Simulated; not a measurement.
## Angle-resolved view of monolayer WCu2S4

Wanted: the bands by layer, the work function or ionisation potential, and valence spectra of monolayer WCu2S4. Spin–orbit coupling is left out of the bands unless a step names it.

Program: an electronic-structure code. Level of theory: DFT, PBEsol, plane-wave PAW, default files, scalar-relativistic. Results are calculated unless marked as measured.

## 1. The starting structure

The structure is tetragonal, space group P-42m (No. 111). Conventional cell: a = 5.414 Å, b = 5.414 Å, c = 5.484 Å, α = 90.00°, β = 90.00°, γ = 90.00°. W has 4 S at 2.23 Å nearest. Cu has 4 S at 2.31 Å nearest. Nearest to S lie 1 W at 2.23 Å and 2 Cu at 2.31 Å. Farther neighbours and most contacts between anions are not listed.

## 2. The crystal that the slab is cut from

The crystal itself, as given and without relaxation, is the reference for what the surface changes.

Input file input.yaml:

```yaml
crystal:
  lattice:
    - [5.41400866, 0.0, 0.0]
    - [0.0, 5.41400866, 0.0]
    - [0.0, 0.0, 5.48392859]
  atoms:
    - { symbol: W, position: [0.0, 0.0, 0.0] }
    - { symbol: Cu, position: [0.5, 0.0, 0.0] }
    - { symbol: Cu, position: [0.0, 0.5, 0.0] }
    - { symbol: S, position: [0.76184706, 0.23815294, 0.23519038] }
    - { symbol: S, position: [0.23815294, 0.23815294, 0.76480962] }
    - { symbol: S, position: [0.76184706, 0.76184706, 0.76480962] }
    - { symbol: S, position: [0.23815294, 0.76184706, 0.23519038] }
kpoints:
  mp_grid: { grid: [4, 4, 4] }
scf:
  occupations: { method: fermi_dirac, width: 0.02 }
  n_extra_bands: 4
hamiltonian:
  xc: pbesol
  pseudopotentials: { kind: paw }
output:
  forces: true
  stress: true
```

Launch:

```console
dft run input.yaml --threads 4 --pin off --max-ram 12288MiB --backend cpu --events-out ev --progress --plain --runs-dir out
```

Numbers of over 12 decimals in the logs are rounded to 6 here.

Output:

```text
scf.n_extra_bands = 4 over 38 filled bands (N_el = 76.0): the run solves 42 bands
Engine: dft, x86_64-unknown-linux-gnu
Pseudopotentials: kind: paw
Pseudopotential: W, paw, valence charge 14, recommended cutoff 420 eV (normal), W.paw
Pseudopotential: Cu, paw, valence charge 19, recommended cutoff 420 eV (normal), Cu.paw
Pseudopotential: S, paw, valence charge 6, recommended cutoff 420 eV (normal), S.paw
Functional definition: PBEsol
  exchange = pbesol_x
  correlation = pbesol_c
Crystal: 7 atoms, lattice volume = 160.742 Å³
Basis set: ecut = 420 eV, 3127 PW (Γ), exchange–correlation on 80×80×80 points (8 copies of the dense FFT grid, shifted against one another)
Bands: 42, of which v1, the nominal top of the filled ones, is band 38 counted from 1 (37 counted from 0)
Symmetry: 8 space group operations
Space group: P-42m (ITA 111), of the structure as read, at distance tolerance 5.4e-5 Å
k-points: 18 of 64 (time reversal used)
Non-local potential: W, projectors of the file, l = 0: 3, l = 1: 2, l = 2: 2, l = 3: 1
Non-local potential: Cu, projectors of the file, l = 0: 3, l = 1: 2, l = 2: 3, l = 3: 1
Non-local potential: S, projectors of the file, l = 0: 2, l = 1: 2, l = 2: 2
PAW form: soft (Blöchl's): semilocal exchange-correlation on the pseudo side does not see the compensation charge
PAW frozen core: W, regenerated for the run's functional, and the local potential with it (the file was generated under x = pbe(κ = 0.804, μ = 0.219515), c = pbe(β = 0.066725))
PAW frozen core: Cu, regenerated for the run's functional, and the local potential with it (the file was generated under x = pbe(κ = 0.804, μ = 0.219515), c = pbe(β = 0.066725))
PAW frozen core: S, regenerated for the run's functional, and the local potential with it (the file was generated under x = pbe(κ = 0.804, μ = 0.219515), c = pbe(β = 0.066725))
PAW one-centre angular grid: W, 590 points (default); XC on 64 Gauss nodes
PAW one-centre angular grid: Cu, 590 points (default); XC on 64 Gauss nodes
PAW one-centre angular grid: S, 110 points (default); XC on 64 Gauss nodes
Initial density: superposition of atomic densities (neutral atoms: chi_scale 0, normalization atom), corrected by the library's trained network
Initial wavefunctions: pseudopotential atomic-orbital guess
Functional: x = pbesol(κ = 0.804, μ = 0.123457), c = pbesol(β = 0.046)
SCF iter   1: F=—  HF=-26976.809677 eV  |F-HF|=—  |Δ(HF+E_count)|=         —  Δρ=1.00e-2  dr2=1.89e-1  ethr=1.77e-3  ⟨swp⟩=6.9  Hψ=3077  notcnv=0
preconditioner: auto → Resta (q_TF=auto, 2.408 Å⁻¹)  ε∞=11.5  [insulator: Δε(μ)=1.322 eV  Ē_g=6.512 eV  σ=0.020 eV  W_gap=1.00  n_scr=32 (ndim 8)  ℏωp=21.1 eV  f_vac=0.167  D(μ)=0.00/eV (n_scr^D=0)  ε∞_Penn≈11.5]
SCF iter   2: F=—  HF=-26976.804073 eV  |F-HF|=—  |Δ(HF+E_count)|=   5.60e-3  Δρ=1.04e-2  dr2=1.36e-1  ethr=2.49e-4  ⟨swp⟩=3.0  Hψ=1415  notcnv=0
SCF iter   3: F=—  HF=-26976.781217 eV  |F-HF|=—  |Δ(HF+E_count)|=   2.29e-2  Δρ=2.61e-3  dr2=9.36e-3  ethr=1.79e-4  ⟨swp⟩=2.0  Hψ=1131  notcnv=0
SCF iter   4: F=—  HF=-26976.780125 eV  |F-HF|=—  |Δ(HF+E_count)|=   1.09e-3  Δρ=8.80e-4  dr2=1.68e-3  ethr=1.23e-5  ⟨swp⟩=2.5  Hψ=1227  notcnv=0
SCF iter   5: F=—  HF=-26976.780190 eV  |F-HF|=—  |Δ(HF+E_count)|=   6.52e-5  Δρ=2.42e-4  dr2=1.51e-4  ethr=2.22e-6  ⟨swp⟩=2.0  Hψ=1224  notcnv=0
SCF iter   6: F=—  HF=-26976.780325 eV  |F-HF|=—  |Δ(HF+E_count)|=   1.35e-4  Δρ=9.39e-5  dr2=2.22e-5  ethr=1.98e-7  ⟨swp⟩=2.0  Hψ=1187  notcnv=0
SCF iter   7: F=—  HF=-26976.780244 eV  |F-HF|=—  |Δ(HF+E_count)|=   8.07e-5  Δρ=4.95e-5  dr2=2.88e-6  ethr=2.93e-8  ⟨swp⟩=2.0  Hψ=1160  notcnv=0
SCF iter   8: F=—  HF=-26976.780245 eV  |F-HF|=—  |Δ(HF+E_count)|=   6.10e-7  Δρ=2.19e-5  dr2=7.08e-7  ethr=3.78e-9  ⟨swp⟩=2.0  Hψ=1136  notcnv=0
SCF iter   9: F=-26976.780245 eV  HF=-26976.780245 eV  |F-HF|=1.65e-8  |Δ(HF+E_count)|=   2.01e-7  Δρ=3.22e-6  dr2=3.44e-8  ethr=1.32e-10  ⟨swp⟩=3.0  Hψ=3021  notcnv=0
SCF 1 converged in 9 iterations: F = -26976.780245 eV  dr2 = 3.44e-8
  greatest PAW one-centre occupation: 1.000 electrons in one spin orbital (limit 2), on the Cu atom at site 2 (counted from 0), in its partial waves of l = 0
SCF converged after 9 iterations
Free energy (F): -26976.780245 eV
Harris-Foulkes:  -26976.780245 eV  (|F-HF|=1.65e-8)
Internal energy: -26976.780245 eV  (E = F + TS)
E sigma→0 (E₀):  -26976.780245 eV
Fermi energy:    6.567129 eV
--- Per-component energies (eV) ---
  E_band       = -1442.986287
  E_kinetic    = 1472.827175
  E_local      = -16108.686237  (includes V_loc(G=0)·N_el)
  E_nonlocal   = 907.092384
  E_hartree    = 7075.668514
  E_xc         = -823.607323
  E_vxc        = -813.240257  (∫ρ·V_xc dr)
  E_paw        = -14029.069518  (= ΣΔE_a)
  E_vpaw       = -1052.300242  (= ΣTr[D̂ρ^β])
  E_aug_tail   = 0.000421  (compensation charges beyond the density's cutoff)
  E_ewald      = -5471.887653
  E_core_change = 0.881994  (= ΣΔE_core)
  E_smearing   = -0.000000  (= −TS)
  E_closure    = -0.000000  (closes the sum)
  Σ components = -26976.780245   (vs F -26976.780245, Δ=0.00e0)
--- Forces (eV/Å), atoms counted from 1 ---
  atom   1  W      0.00000000     0.00000000     0.00000000
  atom   2  Cu    -0.00000000     0.00000000     0.00000000
  atom   3  Cu     0.00000000     0.00000000     0.00000000
  atom   4  S     -0.00097866     0.00097866    -0.07725829
  atom   5  S      0.00097866     0.00097866     0.07725829
  atom   6  S     -0.00097866    -0.00097866     0.07725829
  atom   7  S      0.00097866    -0.00097866    -0.07725829
  max |Σ_I F_I| component: 1.71e-17 eV/Å
--- Stress (GPa, compression-positive) ---
       -1.377120       0.000000       0.000000
        0.000000      -1.377120      -0.000000
        0.000000      -0.000000      -0.652496
  P = ⅓ Tr σ = -1.1356 GPa (-11.356 kbar)
```

The job ended after 2.7 s (4 threads of Intel Xeon Platinum 8488C (Sapphire Rapids), shared host; peak memory 0.55 GiB; 9.2 s of CPU time).

In the SCF lines HF is the Harris–Foulkes energy and dr2 the Hartree energy of the density residual, in eV; the loop may stop once dr2 is under the threshold and the program's other checks hold. Hψ counts applications of the Hamiltonian.

Numbers from this step:

* free energy: -26976.7802 eV
* Fermi energy: 6.567 eV
* gap by band count: 1.407 eV
* symmetry operations: 8
* pressure: -1.136 GPa

The run ends at a pressure of -1.14 GPa, with forces up to 0.077 eV/Å.

## 3. Relaxing the atoms

System of this step: Cu2WS4. The cell holds 7 atoms: 4 S, 1 W and 2 Cu. Its edges and angles: a = 5.414 Å, b = 5.414 Å, c = 17.580 Å, α = 90.0°, β = 90.0°, γ = 90.0°. It derives from Cu2WS4. How the cell was made: sheets cut from a layered crystal; 1 sheet. Regions: L1, 2 atoms (2 S); L2, 3 atoms (2 Cu and 1 W); L3, 2 atoms (2 S). Vacuum lies along c.

The cut or typed positions aren't at rest, and spectra shift with geometry, so the relaxation comes first. A dispersion term is on.

Input file input.yaml:

```yaml
crystal:
  lattice:
    - [5.41400866, 0.0, 0.0]
    - [0.0, 5.41400866, 0.0]
    - [0.0, 0.0, 17.5795344979]
  atoms:
    - { symbol: S, position: [0.76184706, 0.23815294, 0.573367543] }
    - { symbol: S, position: [0.23815294, 0.76184706, 0.573367543] }
    - { symbol: W, position: [0.0, 0.0, 0.5] }
    - { symbol: Cu, position: [0.5, 0.0, 0.5] }
    - { symbol: Cu, position: [0.0, 0.5, 0.5] }
    - { symbol: S, position: [0.23815294, 0.23815294, 0.426632457] }
    - { symbol: S, position: [0.76184706, 0.76184706, 0.426632457] }
kpoints:
  mp_grid: { grid: [4, 4, 1] }
scf:
  occupations: { method: fermi_dirac, width: 0.02 }
  n_extra_bands: 8
hamiltonian:
  xc: pbesol
  pseudopotentials: { kind: paw }
  dispersion: d3bj
output:
  forces: true
  write_potential: true
  volumetric_format: []
relax:
  f_tol: 0.03
  max_steps: 45
```

Output:

```text
[...]
Crystal: 7 atoms, lattice volume = 515.282 Å³
Basis set: ecut = 420 eV, 10015 PW (Γ), exchange–correlation on 80×80×240 points (8 copies of the dense FFT grid, shifted against one another)
Bands: 46, of which v1, the nominal top of the filled ones, is band 38 counted from 1 (37 counted from 0)
Symmetry: 8 space group operations
[...]
k-points: 6 of 16
[...]
SCF iter   1: F=—  HF=-26977.830318 eV  |F-HF|=—  |Δ(HF+E_count)|=         —  Δρ=5.72e-3  dr2=1.90e-1  ethr=1.77e-3  ⟨swp⟩=10.7  Hψ=1344  notcnv=0
[...]
SCF iter   7: F=-26977.800187 eV  HF=-26977.800195 eV  |F-HF|=7.75e-6  |Δ(HF+E_count)|=   7.80e-6  Δρ=5.38e-5  dr2=1.42e-5  ethr=2.96e-8  ⟨swp⟩=10.5  Hψ=2405  notcnv=0
SCF 1 converged in 7 iterations: F = -26977.800187 eV  dr2 = 1.42e-5
[...]
relax step   1: F+E_penalty+E_count = -26977.80018718 eV  Δ(F+E_penalty+E_count) = +0.000e0 eV  max|allowed force component| = 1.361e-1 eV/Å  Δτ_max = 0.0000 Å  (7 SCF iters, dr2 threshold 2.25e-5 eV, accepted)
[...]
iter 1 solved again at ethr=6.45e-7 eV; its pass at ethr=3.10e-3 eV (dr2=4.90e-4 eV) is discarded
[...]
SCF iter   6: F=-26977.804514 eV  HF=-26977.804514 eV  |F-HF|=2.11e-7  |Δ(HF+E_count)|=   7.60e-8  Δρ=4.64e-6  dr2=1.59e-7  ethr=1.52e-9  ⟨swp⟩=11.7  Hψ=2208  notcnv=0
SCF 2 converged in 6 iterations: F = -26977.804514 eV  dr2 = 1.59e-7
relax step   2: F+E_penalty+E_count = -26977.80451440 eV  Δ(F+E_penalty+E_count) = -4.327e-3 eV  max|allowed force component| = 4.100e-2 eV/Å  Δτ_max = 0.0128 Å  (6 SCF iters, dr2 threshold 1.16e-6 eV, accepted)
SCF iter   1: F=—  HF=-26977.805310 eV  |F-HF|=—  |Δ(HF+E_count)|=         —  Δρ=2.23e-4  dr2=1.87e-4  ethr=2.25e-6  ⟨swp⟩=4.0  Hψ=746  notcnv=0  defer=15
[...]
SCF iter   6: F=-26977.805062 eV  HF=-26977.805062 eV  |F-HF|=5.05e-8  |Δ(HF+E_count)|=   2.39e-7  Δρ=2.94e-6  dr2=5.83e-8  ethr=1.32e-10  ⟨swp⟩=9.0  Hψ=2129  notcnv=0
SCF 3 converged in 6 iterations: F = -26977.805062 eV  dr2 = 5.83e-8
relax step   3: F+E_penalty+E_count = -26977.80506226 eV  Δ(F+E_penalty+E_count) = -5.479e-4 eV  max|allowed force component| = 1.671e-3 eV/Å  Δτ_max = 0.0068 Å  (6 SCF iters, accepted)
NSCF: frozen V_eff on 6 k-points
the band table was solved once a step of the walk had ended and its energy, with any forces and stress, was formed, with the checks that follow a solve (1634 applications of the Hamiltonian). They found nothing against the state; the energy, forces and stress were not computed again (output.eigenvalues in the input reference)
WARN: The output density's exchange-correlation potential varies sharply where the density is thin. Do not read a vacuum level from v_tot or v_xc, or from such a field of the output density. On a cell that repeats whose density bears no net charge and no dipole along the vacuum's axis use v_es (v_loc + v_h of the components); under efield.dipole_correction with no amplitude use v_es + v_field, which holds any externa [...]
SCF converged after 6 iterations
Free energy (F): -26977.805062 eV
[...]
Internal energy: -26977.805062 eV  (E = F + TS)
E sigma→0 (E₀):  -26977.805062 eV
Fermi energy:    -1.320287 eV
[...]
--- Forces (eV/Å), atoms counted from 1 ---
  atom   1  S      0.00167124    -0.00167124    -0.00111349
  atom   2  S     -0.00167124     0.00167124    -0.00111349
  atom   3  W      0.00000000     0.00000000     0.00000000
  atom   4  Cu    -0.00000000     0.00000000     0.00000000
  atom   5  Cu     0.00000000     0.00000000     0.00000000
  atom   6  S     -0.00167124    -0.00167124     0.00111349
  atom   7  S      0.00167124     0.00167124     0.00111349
  max |Σ_I F_I| component: 0.00e0 eV/Å
--- Band table (eV; the first three rows and the last of 6) ---
  k-point 0: bands = [... 34 lower, -3.6379, -2.8404, -2.8404, -2.7938, -0.5273, -0.1679, 0.0808, 0.4804, ... 4 higher]
  k-point 1: bands = [... 34 lower, -3.5086, -3.0592, -2.9550, -2.4690, -0.3083, -0.2362, 0.2806, 0.4598, ... 4 higher]
  k-point 2: bands = [... 34 lower, -3.6736, -3.1675, -2.6822, -2.3264, -0.3392, -0.0553, 0.2780, 0.5669, ... 4 higher]
  k-point 5: bands = [... 34 lower, -3.8870, -2.3387, -2.3387, -2.1132, -0.0781, 0.1334, 0.5525, 1.0161, ... 4 higher]
--- Relaxed structure (3 steps of the walk, 3 accepted, 0 SCFs on fresh bases) ---
  F+E_penalty+E_count = -26977.80506226 eV   max|allowed force component| = 1.671e-3 eV/Å
  atoms:
    - { symbol: S, position: [0.760483, 0.239517, 0.572426] }
    - { symbol: S, position: [0.239517, 0.760483, 0.572426] }
    - { symbol: W, position: [0, 0, 0.5] }
    - { symbol: Cu, position: [0.5, 0, 0.5] }
    - { symbol: Cu, position: [0, 0.5, 0.5] }
    - { symbol: S, position: [0.239517, 0.239517, 0.427574] }
    - { symbol: S, position: [0.760483, 0.760483, 0.427574] }
```

It took 6.9 s on 4 threads; peak memory 0.95 GiB.

Step by step:

```csv
step,energy less that of the first step (eV),largest force component (eV/Å)
1,0.0000,0.1361
2,-0.0043,0.0410
3,-0.0049,0.0017
```

The run keeps the 8 symmetry operations that it works with, so distortions that break them were not tested.

The atoms that moved most (Å):

| atom | dx | dy | dz | length |
| --- | --- | --- | --- | --- |
| S6 | 0.007 | 0.007 | 0.017 | 0.020 |
| S7 | -0.007 | -0.007 | 0.017 | 0.020 |
| S1 | -0.007 | 0.007 | -0.017 | 0.020 |
| S2 | 0.007 | -0.007 | -0.017 | 0.020 |

A gap read on the k-mesh alone can miss the band edges.

This step gave:

```yaml
free_energy: -26977.8051 eV
fermi_energy: -1.320 eV
gap_on_the_k_mesh: 1.586 eV
ionisation_potential_upper_face: 5.729 eV
upper_vacuum_level_less_the_lowest_empty_level_kohn_sham_affinity: 4.143 eV
ionisation_potential_lower_face: 5.729 eV
```

The relaxation ends 0.7 meV an atom lower, with a largest force component of 0.0017 eV/Å.

## 4. Bands by layer

The main run: bands along the zone's path, the projected DOS and the planar potential.

Input file input.yaml:

```yaml
crystal:
  lattice:
    - [5.41400866, 0.0, 0.0]
    - [0.0, 5.41400866, 0.0]
    - [0.0, 0.0, 17.5795344979]
  atoms:
    - { symbol: S, position: [0.7604827289, 0.2395172711, 0.5724258432] }
    - { symbol: S, position: [0.2395172711, 0.7604827289, 0.5724258432] }
    - { symbol: W, position: [0.0, 0.0, 0.5] }
    - { symbol: Cu, position: [0.5, 0.0, 0.5] }
    - { symbol: Cu, position: [0.0, 0.5, 0.5] }
    - { symbol: S, position: [0.2395172711, 0.2395172711, 0.4275741568] }
    - { symbol: S, position: [0.7604827289, 0.7604827289, 0.4275741568] }
kpoints:
  mp_grid: { grid: [6, 6, 1] }
scf:
  occupations: { method: fermi_dirac, width: 0.02 }
  n_extra_bands: 11
hamiltonian:
  xc: pbesol
  pseudopotentials: { kind: paw }
output:
  forces: true
  write_potential: true
  volumetric_format: []
  efg: { contact_densities: true }
  dos:
    projected: true
    de: 0.05
    e_range: [-30, 12]
    method: { smearing: { sigma: 0.12, scheme: gaussian } }
  eigenstates:
    kpoints:
      - [0.5, 0.5, 0.0]
      - [0.475, 0.475, 0.0]
      - [0.45, 0.45, 0.0]
      - [0.425, 0.425, 0.0]
      - [0.4, 0.4, 0.0]
      - [0.375, 0.375, 0.0]
      # [... 40 more points ...]
      - [0.5, 0.42857143, 0.0]
      - [0.5, 0.46428571, 0.0]
    e_range: [-8.0, 6.0]
    unfold:
      supercell_matrix: [[1, 0, 0], [0, 1, 0], [0, 0, 1]]
      layers:
        axis: 3
        edges: [0.200037, 0.399132, 0.465869, 0.534131, 0.600868, 0.799963]
```

Output:

```text
[...]
W: output.efg is read without spin–orbit coupling, which moves field gradients at and beside such atoms by some per cent and up to a factor of two; PAW files take it under magnetization.noncollinear and magnetization.spin_orbit
[...]
Crystal: 7 atoms, lattice volume = 515.282 Å³
Basis set: ecut = 420 eV, 10015 PW (Γ), exchange–correlation on 80×80×240 points (8 copies of the dense FFT grid, shifted against one another)
Bands: 49, of which v1, the nominal top of the filled ones, is band 38 counted from 1 (37 counted from 0)
Symmetry: 8 space group operations
[...]
k-points: 10 of 36
[...]
SCF iter   1: F=—  HF=-26976.731395 eV  |F-HF|=—  |Δ(HF+E_count)|=         —  Δρ=5.72e-3  dr2=1.88e-1  ethr=1.77e-3  ⟨swp⟩=9.5  Hψ=2417  notcnv=0  defer=2
[...]
SCF iter  10: F=-26976.701282 eV  HF=-26976.701282 eV  |F-HF|=1.82e-10  |Δ(HF+E_count)|=   1.25e-8  Δρ=3.42e-7  dr2=8.52e-10  ethr=1.32e-10  ⟨swp⟩=12.5  Hψ=3377  notcnv=0
SCF 1 converged in 10 iterations: F = -26976.701282 eV  dr2 = 8.52e-10
[...]
SCF converged after 10 iterations
Free energy (F): -26976.701282 eV
[...]
Internal energy: -26976.701282 eV  (E = F + TS)
E sigma→0 (E₀):  -26976.701282 eV
Fermi energy:    -1.320631 eV
[...]
--- Forces (eV/Å), atoms counted from 1 ---
  atom   1  S      0.00637624    -0.00637624     0.02377293
  atom   2  S     -0.00637624     0.00637624     0.02377293
  atom   3  W      0.00000000     0.00000000     0.00000000
  atom   4  Cu    -0.00000000     0.00000000     0.00000000
  atom   5  Cu    -0.00000000     0.00000000     0.00000000
  atom   6  S     -0.00637624    -0.00637624    -0.02377293
  atom   7  S      0.00637624     0.00637624    -0.02377293
  max |Σ_I F_I| component: 1.04e-17 eV/Å
--- PAW observables at the nuclei: V_zz in 10²¹ V/m², potentials from the cell's mean, atoms counted from 1 ---
  atom   1  S  V_zz =    +4.322027   η = 0.4440   by run symmetry: allowed
            electrostatic potential = -1623.183069 V   contact ρ = 19702.525341 e/Å³
  atom   2  S  V_zz =    +4.322027   η = 0.4440   by run symmetry: allowed
            electrostatic potential = -1623.183069 V   contact ρ = 19702.525341 e/Å³
  atom   3  W  V_zz =    +8.061488   η = 0.0000   by run symmetry: allowed
            electrostatic potential = -14790.502121 V   contact ρ = 8810983.063289 e/Å³
  atom   4  Cu V_zz =    +1.312633   η = 0.6241   by run symmetry: allowed
            electrostatic potential = -3743.585037 V   contact ρ = 147249.046429 e/Å³
  atom   5  Cu V_zz =    +1.312633   η = 0.6241   by run symmetry: allowed
            electrostatic potential = -3743.585037 V   contact ρ = 147249.046429 e/Å³
  atom   6  S  V_zz =    +4.322027   η = 0.4440   by run symmetry: allowed
            electrostatic potential = -1623.183069 V   contact ρ = 19702.525341 e/Å³
  atom   7  S  V_zz =    +4.322027   η = 0.4440   by run symmetry: allowed
            electrostatic potential = -1623.183069 V   contact ρ = 19702.525341 e/Å³
--- Band table (eV; the first three rows and the last of 10) ---
  k-point 0: bands = [... 34 lower, -3.6380, -2.8405, -2.8405, -2.7940, -0.5275, -0.1681, 0.0807, 0.4802, ... 7 higher]
  k-point 1: bands = [... 34 lower, -3.4260, -3.0484, -2.9657, -2.5636, -0.4209, -0.1915, 0.1960, 0.4562, ... 7 higher]
  k-point 2: bands = [... 34 lower, -3.6775, -3.1252, -2.8146, -2.3948, -0.2886, -0.1864, 0.2994, 0.5258, ... 7 higher]
  k-point 9: bands = [... 34 lower, -3.8871, -2.3389, -2.3389, -2.1134, -0.0783, 0.1332, 0.5523, 1.0159, ... 7 higher]
```

Run time: 26 s. Hardware: 4 threads; peak memory 1.4 GiB; 99 s of CPU time.

This step gave:

| Property | Result |
| --- | --- |
| free energy | -26976.7013 eV |
| Fermi energy | -1.321 eV |
| zero of energy | valence-band maximum |
| share of occupied states in no projected shell | 0.0114 of the occupied states in the window |

A(k,E), total over k along the path and E. Zero: valence-band maximum.

Ten even steps from '0' (0.1 eV⁻¹) to '9' (9.9 eV⁻¹), each cell a mean:
```
221111333333233332234444432222
000122112221112222212222100000
222100000011110000010001122222
000111110000000011000000000000
000000000111011100000000000000
222211100000000000000000012222
222233333433333444444444332222
222222333333333333322222222222
000000000001110000000000000000
000000000000000000000000000000
222100000000000000000000001222
122334332223332222222222333221
000000013332113332221111000000
233444443345554444555555443332
877666667787778766555555567778
123444555544444555544433433321
998665432221112223345666667899
222334444444444444444444433222
333233333222222333322222222233
111111100000000000112222221111
000000011111111111000000000000
000000000000000000000000000000
```
Columns: k along the path (Å⁻¹) from 0 to 1.98; rows upwards: E (eV) from -6.91 to 6.49.

[end of part 1 of 3]

[Logs are printed without paths, hosts, clocks, repeated set-up lines and the standing remarks that a program may print on its own settings, such as how far it seeks lower states.]

[Hosts, paths, dates, database ids (printed as entryN), source tags and the programs' standing remarks are cut or masked in the printed files.]

[Maps of the electrostatic potential energy from the program leave out the sawtooth potential of an applied field or a dipole correction, so their vacuum need not be flat; work functions include it.]
